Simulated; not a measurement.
Computed results, one entry a study.

```json
{"subject": "MgO (Periclase): dynamical quadrupoles", "lattice_ang": [[0.0, 2.1085, 2.1085], [2.1085, 0.0, 2.1085], [2.1085, 2.1085, 0.0]], "atoms": [["Mg", 0.0, 0.0, 0.0], ["O", 0.5, 0.5, 0.5]], "method": "DFT PBEsol, scalar-relativistic, plane waves, norm-conserving pseudopotentials", "program": "unnamed code", "settings_of_one_run": "cutoff 1142.88 eV, 6×6×6 k-mesh, fixed occupations", "cost": "3 runs, 17 s in all on 4 threads of Arm Neoverse V1, shared host (the runs of this entry)", "notes": "The database entry behind the starting cell differs from later determinations by our own check (about 0.1 % long).", "results": {"largest_quadrupole_component_10x10x10_mesh": "0 e·Å", "largest_clamped_ion_piezoelectric_component": "0 C/m²"}}
```

[Launcher and loader lines and one remark on files are left out of these logs.]

[Logs are printed without paths, hosts, clocks, repeated set-up lines and the standing remarks that a program may print on its own settings, such as how far it seeks lower states.]

[Hosts, paths, dates, database ids (printed as entryN), source tags and the programs' standing remarks are cut or masked in the printed files.]
